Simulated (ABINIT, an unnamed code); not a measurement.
**NdAl (Pm-3m): phonons by linear response**

How does NdAl (Pm-3m) vibrate, and is this structure a minimum?

Calculated with ABINIT 10.8.3; DFT PBEsol, scalar-relativistic, plane waves, PseudoDojo norm-conserving, 4f in core pseudopotentials (the lanthanide files made for PBE).

Report form: the programs' logs are mostly left out.

## Step 1: Set-up

It takes space group Pm-3m (No. 221, cubic). Conventional cell: a = 3.678 Å, b = 3.678 Å, c = 3.678 Å, α = 90.00°, β = 90.00°, γ = 90.00°. Nearest to Nd lie 8 Al at 3.18 Å. Nearest to Al lie 8 Nd at 3.18 Å. Farther neighbours are not listed.

## Step 2: Relaxing the cell and atoms

The harmonic expansion needs vanishing forces, and a free crystal bears no stress, so cell and atoms are brought to rest. Stress is more sensitive to the basis than forces are: the last 3 Ha under the cutoff are smoothed with ecutsm, and the cutoff is raised above that of the later runs.

The starting cell comes from a relaxation made beforehand in the unnamed code (PBEsol, NC, 4f in core).

The input, relax.abi:

```
# relaxation
ionmov 2
optcell 2
dilatmx 1.08
ntime 40
tolmxf 1.0d-05
tolvrs 1.0d-14
prtwf 0
prtden 0
chksymtnons 0

# basis, mesh and filling
ecut 28.0
ecutsm 3.0
ixc -116133
ngkpt 10 10 10
nshiftk 1
shiftk 0.0 0.0 0.0
istwfk *1
occopt 6
tsmear 0.01
nband 13
nstep 100
diemac 1000000.0
prtebands 0
prtgsr 0
useylm 1

# cell and atoms
acell 3*1.0 Angstrom
rprim 
    3.677576875 0.0 0.0
    0.0 3.677576875 0.0
    0.0 0.0 3.677576875
ntypat 2
znucl 60 13
natom 2
typat 1 2
xred 
    0.5 0.5 0.5
    0.0 0.0 0.0
pp_dirpath "./pseudo"
pseudos "Nd.upf, Al.upf"
```

Run with:

```
> OMP_NUM_THREADS=1 mpirun -n 4 abinit relax.abi > relax.log
```

Little changed from the start: no atom moved by 0.005 Å and no cell edge by 0.1 %.

Numbers from this step:

```yaml
volume_per_atom: 24.86 Å³
pressure: 1.06e-5 GPa
gap_on_the_k_mesh: 0 eV
```

## Step 3: Self-consistent run for the response

First-order wavefunctions inherit every error of the ground state, hence the very tight tolvrs. Occupations are smeared.

The input, gs.abi:

```
# ground state
tolvrs 1.0d-16
prtden 1
prtwf 1

# basis, mesh and filling
ecut 22.0
ixc -116133
ngkpt 10 10 10
nshiftk 1
shiftk 0.0 0.0 0.0
istwfk *1
occopt 6
tsmear 0.01
nband 13
nstep 100
diemac 1000000.0
prtebands 0
prtgsr 0
useylm 1

# cell and atoms
acell 3*1.0 Angstrom
rprim 
    3.677022376 0.0 0.0
    0.0 3.677022376 0.0
    0.0 0.0 3.677022376
ntypat 2
znucl 60 13
natom 2
typat 1 2
xred 
    0.5 0.5 0.5
    0.0 0.0 0.0
pp_dirpath "./pseudo"
pseudos "Nd.upf, Al.upf"
```

Run with:

```
> OMP_NUM_THREADS=1 mpirun -n 4 abinit gs.abi > gs.log
```

Numbers from this step:

- pressure: -0.02485 GPa

The cell stands at -0.025 GPa, close enough for phonons.

## Step 4: Zone-centre response

At q = 0 one unit cell holds all displacements. The response is solved for single atoms along the cell's directions, and symmetry skips those that follow from others. The crystal is treated as a metal, which screens a static field, so no field response is asked.

The input, dfpt_gamma.abi:

```

# common to the responses
getwfk_filepath "gso_WFK"
kptopt 2
nqpt 1
qpt 0.0 0.0 0.0
asr 0
chneut 0

# displacements
rfphon 1
rfatpol 1 2
rfdir 1 1 1
tolvrs 1.0d-10
prtwf 0

# basis, mesh and filling
ecut 22.0
ixc -116133
ngkpt 10 10 10
nshiftk 1
shiftk 0.0 0.0 0.0
istwfk *1
occopt 6
tsmear 0.01
nband 13
nstep 100
diemac 1000000.0
prtebands 0
prtgsr 0
useylm 1

# cell and atoms
acell 3*1.0 Angstrom
rprim 
    3.677022376 0.0 0.0
    0.0 3.677022376 0.0
    0.0 0.0 3.677022376
ntypat 2
znucl 60 13
natom 2
typat 1 2
xred 
    0.5 0.5 0.5
    0.0 0.0 0.0
pp_dirpath "./pseudo"
pseudos "Nd.upf, Al.upf"
```

Run with:

```
> OMP_NUM_THREADS=1 mpirun -n 4 abinit dfpt_gamma.abi > dfpt_gamma.log
```

This step gave:

```
largest acoustic frequency at the zone centre before the sum rule : 1.94 cm⁻¹
highest optical zone-centre mode (no LO-TO term)                  : 207.2 cm⁻¹
lowest optical zone-centre mode                                   : 207.2 cm⁻¹
```

The acoustic modes at Γ come out as far as 1.9 cm⁻¹ from zero, where they should vanish, a small numerical error.

## Step 5: Zone-centre analysis

anaddb reads the merged derivatives and imposes the acoustic sum rule.

The input, anaddb.abi:

```
ddb_filepath "gamma_DDB"
output_file "anaddb.abo"
outdata_prefix "anaddb"
asr 1
chneut 1
enunit 2
eivec 1
nph1l 1
qph1l 0.0 0.0 0.0 1.0
```

The input, mrgddb.in:

```
gamma_DDB
merged
2
dfpt_gammao_DDB
gso_DDB
```

Run with:

```
> mrgddb < mrgddb.in > mrgddb.log
> OMP_NUM_THREADS=1 anaddb anaddb.abi > anaddb.log
```

No LO-TO term; unit eigenvectors of the mass-weighted matrix, from anaddb's displacements. The modes at Γ (shares of kinetic energy by element, %):

```csv
mode,frequency (cm⁻¹),symmetry,Nd %,Al %
1,0.0,acoustic,84,16
2,0.0,acoustic,84,16
3,0.0,acoustic,84,16
4,207.3,T1u,16,84
5,207.3,T1u,16,84
6,207.3,T1u,16,84
```

Displacements in mode 4 (207.3 cm⁻¹), the largest set to 1:
```
Nd1  0.00  0.00  0.19
Al2  0.00  0.00 -1.00
```

The rule moves no optical mode by more than 0.1 cm⁻¹.

## Step 6: Phonons on a q mesh

Linear response treats each wavevector in the unit cell, with no supercell; the 2×2×2 mesh fixes the range of the force constants to be had.

The input, dfpt_q.abi:

```
ndtset 3

# wavevectors
qpt1 0.5 0.0 0.0
qpt2 0.5 0.5 0.0
qpt3 0.5 0.5 0.5

# displacements
getwfk_filepath "gso_WFK"
getwfq_filepath "gso_WFK"
kptopt 3
nqpt 1
rfphon 1
rfatpol 1 2
rfdir 1 1 1
tolvrs 1.0d-10
prtwf 0

# basis, mesh and filling
ecut 22.0
ixc -116133
ngkpt 10 10 10
nshiftk 1
shiftk 0.0 0.0 0.0
istwfk *1
occopt 6
tsmear 0.01
nband 13
nstep 100
diemac 1000000.0
prtebands 0
prtgsr 0
useylm 1

# cell and atoms
acell 3*1.0 Angstrom
rprim 
    3.677022376 0.0 0.0
    0.0 3.677022376 0.0
    0.0 0.0 3.677022376
ntypat 2
znucl 60 13
natom 2
typat 1 2
xred 
    0.5 0.5 0.5
    0.0 0.0 0.0
pp_dirpath "./pseudo"
pseudos "Nd.upf, Al.upf"
```

Run with:

```
> OMP_NUM_THREADS=1 mpirun -n 4 abinit dfpt_q.abi > dfpt_q.log
```

Read from the output:

* lowest mode on the q mesh (acoustic ones at the zone centre apart): 18.12 cm⁻¹

Frequencies (cm⁻¹) before the sum rule at the irreducible wavevectors but Γ, which is solved apart; negative means imaginary. Frequencies by wavevector:

```csv
q (fractions),star,mode 1,mode 2,mode 3,mode 4,mode 5,mode 6
0.5 0 0,3,82.17,82.17,130.8,206.6,206.6,216.2
0.5 0.5 0,3,18.12,18.12,60.2,223.8,249.8,249.8
0.5 0.5 0.5,1,129.2,129.2,129.2,247.9,247.9,247.9
```

## Step 7: Interpolated phonon bands

anaddb transforms the dynamical matrices to force constants and back along the path; points of the mesh come back as solved, but for the sum rule and, in polar crystals, the LO-TO term at Γ; the rest is interpolation.

The input, anaddb.abi:

```
ddb_filepath "all_DDB"
output_file "anaddb.abo"
outdata_prefix "anaddb"
ifcflag 1
ngqpt 2 2 2
nqshft 1
q1shft 0.0 0.0 0.0
asr 1
chneut 0
dipdip 0
dipquad 0
quadquad 0
enunit 0
eivec 0
nph1l 62
qph1l 
    0.0 0.0 0.0 1.0
    0.0 0.05 0.0 1.0
    0.0 0.1 0.0 1.0
    0.0 0.15 0.0 1.0
    0.0 0.2 0.0 1.0
    0.0 0.25 0.0 1.0
    0.0 0.3 0.0 1.0
    0.0 0.35 0.0 1.0
    0.0 0.4 0.0 1.0
    0.0 0.45 0.0 1.0
    0.0 0.5 0.0 1.0
    0.05 0.5 0.0 1.0
    0.1 0.5 0.0 1.0
    0.15 0.5 0.0 1.0
    0.2 0.5 0.0 1.0
    0.25 0.5 0.0 1.0
    0.3 0.5 0.0 1.0
    0.35 0.5 0.0 1.0
    0.4 0.5 0.0 1.0
    0.45 0.5 0.0 1.0
    0.5 0.5 0.0 1.0
    0.45 0.45 0.0 1.0
    0.4 0.4 0.0 1.0
    0.35 0.35 0.0 1.0
    0.3 0.3 0.0 1.0
    0.25 0.25 0.0 1.0
    0.2 0.2 0.0 1.0
    0.15 0.15 0.0 1.0
    0.1 0.1 0.0 1.0
    0.05 0.05 0.0 1.0
    0.0 0.0 0.0 1.0
    0.05 0.05 0.05 1.0
    0.1 0.1 0.1 1.0
    0.15 0.15 0.15 1.0
    0.2 0.2 0.2 1.0
    0.25 0.25 0.25 1.0
    0.3 0.3 0.3 1.0
    0.35 0.35 0.35 1.0
    0.4 0.4 0.4 1.0
    0.45 0.45 0.45 1.0
    0.5 0.5 0.5 1.0
    0.45 0.5 0.45 1.0
    0.4 0.5 0.4 1.0
    0.35 0.5 0.35 1.0
    0.3 0.5 0.3 1.0
    0.25 0.5 0.25 1.0
    0.2 0.5 0.2 1.0
    0.15 0.5 0.15 1.0
    0.1 0.5 0.1 1.0
    0.05 0.5 0.05 1.0
    0.0 0.5 0.0 1.0
    0.5 0.5 0.5 1.0
    0.5 0.5 0.45 1.0
    0.5 0.5 0.4 1.0
    0.5 0.5 0.35 1.0
    0.5 0.5 0.3 1.0
    0.5 0.5 0.25 1.0
    0.5 0.5 0.2 1.0
    0.5 0.5 0.15 1.0
    0.5 0.5 0.1 1.0
    0.5 0.5 0.05 1.0
    0.5 0.5 0.0 1.0
```

The input, mrgddb.in:

```
all_DDB
merged
4
dfpt_gammao_DDB
dfpt_qo_DS1_DDB
dfpt_qo_DS2_DDB
dfpt_qo_DS3_DDB
```

Run with:

```
> mrgddb < mrgddb.in > mrgddb.log
> OMP_NUM_THREADS=1 anaddb anaddb.abi > anaddb.log
```

Read from the output:

```
lowest frequency on the path : 0 cm⁻¹
```

Anaddb. Phonon branches along the path, in cm⁻¹:

```csv
point,branch 1,branch 2,branch 3,branch 4,branch 5,branch 6
Γ,0,0,0,207,207,207
halfway,58,58,91,207,207,212
X,82,82,131,207,207,216
halfway,56,72,83,215,233,234
M,18,18,60,224,250,250
halfway,28,66,104,209,211,232
Γ,0,0,0,207,207,207
halfway,76,76,81,226,228,228
R,129,129,129,248,248,248
halfway,54,89,105,223,241,243
X,82,82,131,207,207,216
jump to R,129,129,129,248,248,248
halfway,92,92,101,236,249,249
M,18,18,60,224,250,250
```

All branches are real along the path.

## Step 8: Density of states

Sums over the zone need many more wavevectors than were solved, so the interpolation is sampled on a dense mesh.

The input, anaddb.abi:

```
ddb_filepath "all_DDB"
output_file "anaddb.abo"
outdata_prefix "anaddb"
ifcflag 1
ngqpt 2 2 2
nqshft 1
q1shft 0.0 0.0 0.0
asr 1
chneut 0
dipdip 0
dipquad 0
quadquad 0
prtdos 2
ng2qpt 12 12 12
dosdeltae 4.5563e-06
ntemper 11
temperinc 100.0
tempermin 0.0
```

Run with:

```
> OMP_NUM_THREADS=1 anaddb anaddb.abi > anaddb.log
```

Read from the output:

* share of modes beyond 3i cm⁻¹ on the dense interpolated mesh: 0
* zero-point energy per atom: 28.1 meV
* heat capacity at 300 K: 23.63 J/(mol atoms K)
* vibrational entropy at 300 K: 38.04 J/(mol atoms K)

The phonon density of states has structure finer than the step of the table below, so its rows give means over 10 cm⁻¹, whole bins alone (the curve runs from -30 to 280 cm⁻¹). Peaks (cm⁻¹: height): 48.0: 0.0413, 70.0: 0.0502, 96.0: 0.0547, 210.0: 0.0750, 248.0: 0.107.

Tetrahedra. Table of phonon density of states by wavenumber; means over each step:

wavenumber (cm⁻¹), phonon density of states (1/cm⁻¹/cell) and a bar:
```
        0      0.000 
       10      0.000 
       20      0.002 #
       30      0.010 ####
       40      0.022 ##########
       50      0.036 ################
       60      0.030 #############
       70      0.045 ####################
       80      0.042 ##################
       90      0.038 ################
      100      0.043 ##################
      110      0.020 #########
      120      0.009 ####
      130      0.001 
      140      0.000 
      150      0.000 
      160      0.000 
      170      0.000 
      180      0.000 
      190      0.000 
      200      0.008 ###
      210      0.059 ##########################
      220      0.070 ##############################
      230      0.060 ##########################
      240      0.063 ###########################
      250      0.041 ##################
      260      0.000
```

Harmonic thermodynamic functions per atom, summed over the density of states scaled to three modes an atom; melting is ignored. Thermodynamic functions:

```csv
T (K),F_vib (meV/atom),S (J/mol-atom/K),C_V (J/mol-atom/K)
0,28.1,0,0
50,27.02,6.028,9.324
100,21.53,15,16.74
200,-1.62,28.72,22.17
300,-36.5,38.04,23.63
400,-79.65,44.93,24.19
500,-129.1,50.36,24.45
600,-183.7,54.83,24.6
700,-242.6,58.63,24.69
800,-305.1,61.93,24.75
900,-370.8,64.85,24.79
1000,-439.4,67.46,24.82
```

At 300 K the heat capacity has reached 95 % of the Dulong-Petit value.

## Step 9: Cross-check with the unnamed code

A second program on the same cell, potentials, cutoff and meshes tests the implementation of the phonon response, not its convergence.

This step: DFT PBEsol, scalar-relativistic, plane waves, norm-conserving pseudopotentials, 4f in core (unnamed code).

The input, input.yaml:

```yaml
crystal:
  lattice:
    - [3.6770223763, 0.0, 0.0]
    - [0.0, 3.6770223763, 0.0]
    - [0.0, 0.0, 3.6770223763]
  atoms:
    - { symbol: Nd, position: [0.5, 0.5, 0.5] }
    - { symbol: Al, position: [0.0, 0.0, 0.0] }
kpoints:
  mp_grid: { grid: [10, 10, 10] }
hamiltonian:
  xc: pbesol
  pseudopotentials:
    kind: nc
    paw: { Nd: "pseudopotentials/pbe/nc/lanthanide_3plus/Nd.nc.paw" }
    accuracy: standard
scf:
  occupations: { method: methfessel_paxton, width: 0.27211 }
output:
  eigenvalues: true
basis:
  ecutwfc: 598.65
phonons:
  method: dfpt
  qmesh: [2, 2, 2]
  temperatures: { t_max: 1000, t_step: 50 }
  qpath:
    path:
      - [[0.0, 0.0, 0.0], [0.0, 0.5, 0.0], [0.5, 0.5, 0.0], [0.0, 0.0, 0.0], [0.5, 0.5, 0.5], [0.0, 0.5, 0.0]]
      - [[0.5, 0.5, 0.5], [0.5, 0.5, 0.0]]
    npoints: 10
```

Run with:

```
> dft run input.yaml --threads 4 --pin off --max-ram 8192MiB --backend cpu --events-out ev --progress --plain --runs-dir out
```

Wall time 25 s (4 threads); peak memory 0.73 GiB; 96 s of CPU time.

This step gave:

- sum-rule residual before enforcement: 1.02e-5 eV/Å²
- mean frequency: 150.9 cm⁻¹
- Debye temperature (second moment): 316 K
- logarithmic mean frequency: 126.3 cm⁻¹
- highest optical zone-centre mode (no LO-TO term): 207.3 cm⁻¹
- lowest optical zone-centre mode: 207.3 cm⁻¹
- lowest mode on the q mesh (acoustic ones at the zone centre apart): 18.03 cm⁻¹
- zero-point energy per atom: 28.06 meV
- vibrational entropy at 300 K: 38.12 J/(mol atoms K)

## Step 10: Side by side: ABINIT PseudoDojo and the unnamed code, PseudoDojo

Worked out from the results:

```
root-mean-square difference             : 0.04 cm⁻¹
largest difference                      : 0.09 cm⁻¹
root-mean-square difference on the path : 0 cm⁻¹
largest difference on the path          : 0.1 cm⁻¹
```

The interpolated bands of the two lie on top of each other.

At the solved wavevectors the largest difference (acoustic modes at Γ apart) is 0.04 % of the highest mode.

## Step 11: Outcome

| Item | Value |
| --- | --- |
| space group after relaxation | Pm-3m |
| volume per atom | 24.9 Å³ |
| highest optical zone-centre mode (no LO-TO term) | 207.2 cm⁻¹ |
| q mesh | 2×2×2 |
| lowest mode on the q mesh (acoustic ones at the zone centre apart) | 18.1 cm⁻¹ |
| zero-point energy per atom | 28.1 meV |
| heat capacity at 300 K | 23.6 J/(mol atoms K) |
| vibrational entropy at 300 K | 38.0 J/(mol atoms K) |
| imaginary modes on the q mesh | none |
| largest difference from the unnamed code, PseudoDojo | 0.09 cm⁻¹ |

NdAl (Pm-3m) is dynamically stable on the 2×2×2 mesh; its spectrum reaches 250 cm⁻¹. At the PBEsol level the optical modes of NdAl (Pm-3m) at the zone centre lie at 207 cm⁻¹. ABINIT PseudoDojo and the unnamed code, PseudoDojo agree to 0.09 cm⁻¹ (0.04 % of the highest mode compared) on all solved modes but the acoustic ones at Γ, without the LO-TO term. These are harmonic frequencies at zero temperature: anharmonic shifts and linewidths and thermal expansion are left out. Spin-orbit coupling is left out, which can matter for the heavy elements here. In a metal the frequencies hang on the k mesh and the smearing, most of all near Kohn anomalies. The 4f electrons are frozen in the core as for a trivalent ion, in files made for PBE, so their moments and any magnetic order are left out. The unnamed code warns that the cutoff lies 8 % under the one recommended for these files; agreement at one cutoff is not convergence. The q mesh stands for a supercell only 7.4 Å across, so branches between the solved wavevectors are rough.

[Host names and launcher messages were left out of these logs when they were recorded.]

[Logs are printed without paths, hosts, clocks, repeated set-up lines and the standing remarks that a program may print on its own settings, such as how far it seeks lower states.]

[Hosts, paths, dates, database ids (printed as entryN), source tags and the programs' standing remarks are cut or masked in the printed files.]
